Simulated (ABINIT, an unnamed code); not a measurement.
# Do two plane-wave codes agree on CaC2 (C2/c)?, part 3 of 3

Aim: repeat a many-body step on CaC2 (C2/c) in a second program.

ABINIT 10.8.3 and the unnamed code; PBEsol and many-body steps on it, plane waves. Known limits of the many-body steps: not at the basis limit; coarse k mesh.

So far. Step 6 (ABINIT, norm-conserving, contour deformation): Against G0W0 in ABINIT (4×4×2 mesh, 135 bands, screening to 141.5 eV, Godby-Needs plasmon pole), the gap moves by −0.059 eV. Step 7 (unnamed code, norm-conserving, Godby-Needs plasmon pole): Against G0W0 in ABINIT (4×4×2 mesh, 135 bands, screening to 141.5 eV, Godby-Needs plasmon pole), the gap moves by +0.020 eV.

## 8. The unnamed code, PAW, contour deformation

This step: G0W0 on PBEsol, plane waves, PAW.

The input, input.yaml:

```yaml
crystal:
  lattice:
    - [3.2978277678, -2.0812861466, 0.0]
    - [3.2978277678, 2.0812861466, 0.0]
    - [-2.19799137, 0.0, 7.049379776]
  atoms:
    - { symbol: Ca, position: [0.17451595, 0.82548405, 0.75] }
    - { symbol: Ca, position: [0.82548405, 0.17451595, 0.25] }
    - { symbol: C, position: [0.4207051, 0.1396728, 0.56011691] }
    - { symbol: C, position: [0.8603272, 0.5792949, 0.93988309] }
    - { symbol: C, position: [0.1396728, 0.4207051, 0.06011691] }
    - { symbol: C, position: [0.5792949, 0.8603272, 0.43988309] }
kpoints:
  mp_grid: { grid: [4, 4, 2] }
hamiltonian:
  xc: pbesol
scf:
  occupations: { method: fixed }
gw:
  n_empty_bands: 117
  ecut_chi: 141.5
  qp_bands: [v2, c2]
  qp_kpoints: [[-0.25, 0.25, 0.0], [0.5, 0.5, 0.0], [0.0, 0.0, 0.0]]
  screening: { model: contour_deformation }
```

Started as:

```sh
$ dft run input.yaml --threads 8 --pin off --max-ram 14745MiB --backend cpu --events-out ev --progress --plain --runs-dir out
```

Numbers of over 12 decimals in the logs are rounded to 6 here.

The log of the run:

```text
[...]
Crystal: 6 atoms, lattice volume = 96.770 Å³
Basis set: ecut = 420 eV, 1885 PW (Γ)
Bands: 24, of which v1, the nominal top of the filled ones, is band 18 counted from 1 (17 counted from 0)
Symmetry: 4 space group operations
[...]
k-points: 14 of 32
[...]
SCF iter   1: F=—  HF=-4573.793104 eV  |F-HF|=—  |Δ(HF+E_count)|=         —  Δρ=6.18e-3  dr2=4.52e-2  ethr=1.77e-3  ⟨swp⟩=4.2  Hψ=1365  notcnv=0  defer=49
[...]
SCF iter   6: F=-4573.782660 eV  HF=-4573.782660 eV  |F-HF|=1.12e-8  |Δ(HF+E_count)|=   5.96e-7  Δρ=4.17e-6  dr2=1.56e-8  ethr=2.78e-10  ⟨swp⟩=11.4  Hψ=1843  notcnv=0
SCF 1 converged in 6 iterations: F = -4573.782660 eV  dr2 = 1.56e-8
[...]
NSCF: frozen V_eff on 14 k-points
G₀W₀ screening: q 1/14
[... further progress lines ...]
[...]
SCF converged after 6 iterations
Free energy (F): -4573.782660 eV
[...]
Internal energy: -4573.782660 eV  (E = F + TS)
E sigma→0 (E₀):  -4573.782660 eV
Fermi energy:    4.277952 eV
[...]
--- Band table (eV; the first three rows and the last of 14) ---
  k-point 0: bands = [... 14 lower, 3.3909, 3.4294, 3.7358, 3.8977, 7.3894, 8.2428, 8.6582, 9.2162, ... 2 higher]
  k-point 1: bands = [... 14 lower, 3.4864, 3.4864, 3.9540, 3.9540, 8.0445, 8.0445, 8.8017, 8.8017, ... 2 higher]
  k-point 2: bands = [... 14 lower, 3.1387, 3.4825, 3.7719, 4.1024, 8.0446, 8.4354, 8.9534, 9.2643, ... 2 higher]
  k-point 13: bands = [... 14 lower, 2.9651, 2.9651, 3.6941, 3.6941, 7.5532, 7.5532, 9.8238, 9.8238, ... 2 higher]
--- G₀W₀: contour deformation, 6 samples at zero and on the imaginary axis and 2 off it, 32 q-points, 117 empty bands' worth ---
[...]
0    17      3.7358   -18.7483     3.4286   -14.5969  0.7447     3.0025     3.0130  root
     0    18      3.8977   -17.3729     2.0956   -14.5470  0.7572     3.1593     3.1674  root
     0    19      7.3894    -6.8863    -3.8247   -12.1700  0.7928     8.8795     8.8483  root
     0    20      8.2428    -7.7163    -4.0354   -13.4006  0.7845     9.9382     9.8917  root
    10    17      3.8985   -18.9815     3.3282   -14.9260  0.7456     3.1610     3.1711  root
    10    18      4.2780   -19.3894     3.3839   -15.3272  0.7477     3.5916     3.5998  root
    10    19      8.4705    -7.3239    -4.0606   -12.8292  0.7813     9.9517     9.9153  root
    10    20      8.8591    -7.2593    -4.2332   -12.9439  0.7768    10.3518    10.3106  root
    12    17      3.4821   -19.1546     3.6724   -14.7201  0.7376     2.7069     2.7201  root
    12    18      3.5797   -18.9487     3.5827   -14.5648  0.7422     2.7647     2.7786  root
    12    19      6.1790    -6.3403    -3.4100   -10.9462  0.8019     7.3913     7.3749  root
    12    20      9.4401    -7.5110    -4.2350   -13.1621  0.7693    10.8974    10.8562  root
```

It took 6.7 s on 8 threads of Intel Xeon 6975P-C (Granite Rapids), shared host; peak memory 0.71 GiB; 44 s of CPU time.

Numbers from this step:

- G0W0 gap on the points computed: 3.775 eV
- starting gap on the mesh: 1.901 eV
- Z at the valence top: 0.7477
- Z at the conduction bottom: 0.8019
- k of the valence top: 0.25, -0.25, 0
- k of the conduction bottom: -0.5, -0.5, 0
- gap by the linearised equation: 3.800 eV

Against G0W0 in ABINIT (4×4×2 mesh, 135 bands, screening to 141.5 eV, contour deformation), the gap moves by +0.047 eV.

## 9. The unnamed code, norm-conserving, contour deformation

This step: G0W0 on PBEsol, plane waves, norm-conserving pseudopotentials.

input.yaml, as its differences from that of step 8:

```diff
@@ -16,2 +16,3 @@
   xc: pbesol
+  pseudopotentials: { kind: nc, accuracy: standard }
 scf:
@@ -24 +25,4 @@
   screening: { model: contour_deformation }
+  pair_densities: pseudo
+basis:
+  ecutwfc: 1006.82
```

The log of the run:

```text
[...]
Crystal: 6 atoms, lattice volume = 96.770 Å³
Basis set: ecut = 1006.82 eV, 7007 PW (Γ)
Bands: 24, of which v1, the nominal top of the filled ones, is band 18 counted from 1 (17 counted from 0)
Symmetry: 4 space group operations
[...]
k-points: 14 of 32
[...]
10    19      8.5435    -6.8364    -4.0084   -12.2269  0.7810     9.9583     9.9256  root
    10    20      8.9318    -6.7829    -4.1761   -12.3449  0.7766    10.3550    10.3178  root
    12    17      3.5648   -18.5482     3.7053   -14.0416  0.7372     2.7489     2.7636  root
    12    18      3.6622   -18.2889     3.6107   -13.8288  0.7418     2.7971     2.8128  root
    12    19      6.2534    -6.0834    -3.3717   -10.6081  0.8017     7.4214     7.4064  root
    12    20      9.5147    -6.9347    -4.1881   -12.4693  0.7690    10.8982    10.8613  root
[key lines of the parts left out:]
SCF converged after 8 iterations
Free energy (F): -2756.214763 eV
Fermi energy:    4.362038 eV
```

Run time: 9.6 s. Hardware: 8 threads; peak memory 1.3 GiB.

Numbers from this step:

```
G0W0 gap on the points computed : 3.767 eV
starting gap on the mesh        : 1.891 eV
k of the valence top            : 0.25, -0.25, 0
k of the conduction bottom      : -0.5, -0.5, 0
gap by the linearised equation  : 3.791 eV
```

Against G0W0 in ABINIT (4×4×2 mesh, 135 bands, screening to 141.5 eV, contour deformation), the gap moves by +0.039 eV.

## 10. Side by side

Times are wall times on the hardware named with each run, good to a factor of about two. A run's time includes the screening step that it read.

| run | mesh | bands | screening cutoff (eV) | DFT gap (eV) | gap on the mesh (eV) | direct (eV) | ε∞ used | time |
| --- | --- | --- | --- | --- | --- | --- | --- | --- |
| ABINIT, norm-conserving, Godby-Needs plasmon pole | 4×4×2 | 135 | 141.5 | 1.892 | 3.787 | 4.640 | 3.84 | - |
| ABINIT, norm-conserving, contour deformation | 4×4×2 | 135 | 141.5 | 1.892 | 3.728 | 4.555 | 3.85 | - |
| unnamed code, norm-conserving, Godby-Needs plasmon pole | 4×4×2 | 135 | 141.5 | 1.891 | 3.807 | - | 3.79 | 8.1 s |
| unnamed code, PAW, contour deformation | 4×4×2 | 135 | 141.5 | 1.901 | 3.775 | - | 3.79 | 6.7 s |
| unnamed code, norm-conserving, contour deformation | 4×4×2 | 135 | 141.5 | 1.891 | 3.767 | - | 3.79 | 9.6 s |

## 11. Outcome

```json
{
 "ABINIT, norm-conserving, Godby-Needs plasmon pole": "3.787 eV",
 "ABINIT, norm-conserving, contour deformation": "3.728 eV",
 "unnamed code, norm-conserving, Godby-Needs plasmon pole": "3.807 eV",
 "unnamed code, PAW, contour deformation": "3.775 eV",
 "unnamed code, norm-conserving, contour deformation": "3.767 eV",
 "known limits": "not at the basis limit; coarse k mesh"
}
```

**Reading.** The unnamed code, norm-conserving, Godby-Needs plasmon pole lies +0.020 eV from ABINIT, norm-conserving, Godby-Needs plasmon pole; the starts differ by −0.001 eV and the shifts by +0.021 eV. The unnamed code solves the quasiparticle equation for its root while ABINIT linearises it; linearised, the unnamed code gives 3.818 eV, +0.031 eV from ABINIT. The unnamed code, PAW, contour deformation lies +0.047 eV from ABINIT, norm-conserving, contour deformation; the starts differ by +0.009 eV and the shifts by +0.038 eV. The unnamed code solves the quasiparticle equation for its root while ABINIT linearises it; linearised, the unnamed code gives 3.800 eV, +0.072 eV from ABINIT. The unnamed code, norm-conserving, contour deformation lies +0.039 eV from ABINIT, norm-conserving, contour deformation; the starts differ by −0.001 eV and the shifts by +0.040 eV. The unnamed code solves the quasiparticle equation for its root while ABINIT linearises it; linearised, the unnamed code gives 3.791 eV, +0.063 eV from ABINIT. Rows with PAW differ in potentials and in the treatment of core-valence exchange; only pairs with norm-conserving files and the same frequency model test the programs themselves. The unnamed code builds its density on the GW mesh itself and its time holds the whole chain; ABINIT read a density from a denser mesh. Bands and cutoff are finite, so the gap is not at the basis limit. The miss can reach some tenths of an eV and take either sign; the mesh is an error of its own. In the G0W0 runs levels were corrected at 3 k points alone, so a gap called «on the mesh» is the least over those, and an edge elsewhere would be missed. The 4×4×2 mesh is coarse for this cell (its supercell is 15 Å along the shortest edge). The RPA ε∞ on it, from the PBEsol start, is 3.53, 3.87 and 3.96; such meshes misread the long-range screening, most where the gap is narrow.

[Paths, hosts, dates, memory and timing lines, banners, echoed tables and standing remarks are left out of the program output.]

[Logs are printed without paths, hosts, clocks, repeated set-up lines and the standing remarks that a program may print on its own settings, such as how far it seeks lower states.]

[Runs of the session that timed out or met a known fault of the program may be left out.]

[Hosts, paths, dates, database ids (printed as entryN), source tags and the programs' standing remarks are cut or masked in the printed files.]

[G0W0 gaps are taken among the corrected bands and points alone; a level outside them can change the order at an edge.]

[Where the unnamed code stands beside ABINIT at settings called matched, ABINIT's density can come from a denser mesh and the files from another edition; pairs whose starting gaps differed by over 0.03 eV were left out, so agreement reads better than it is.]
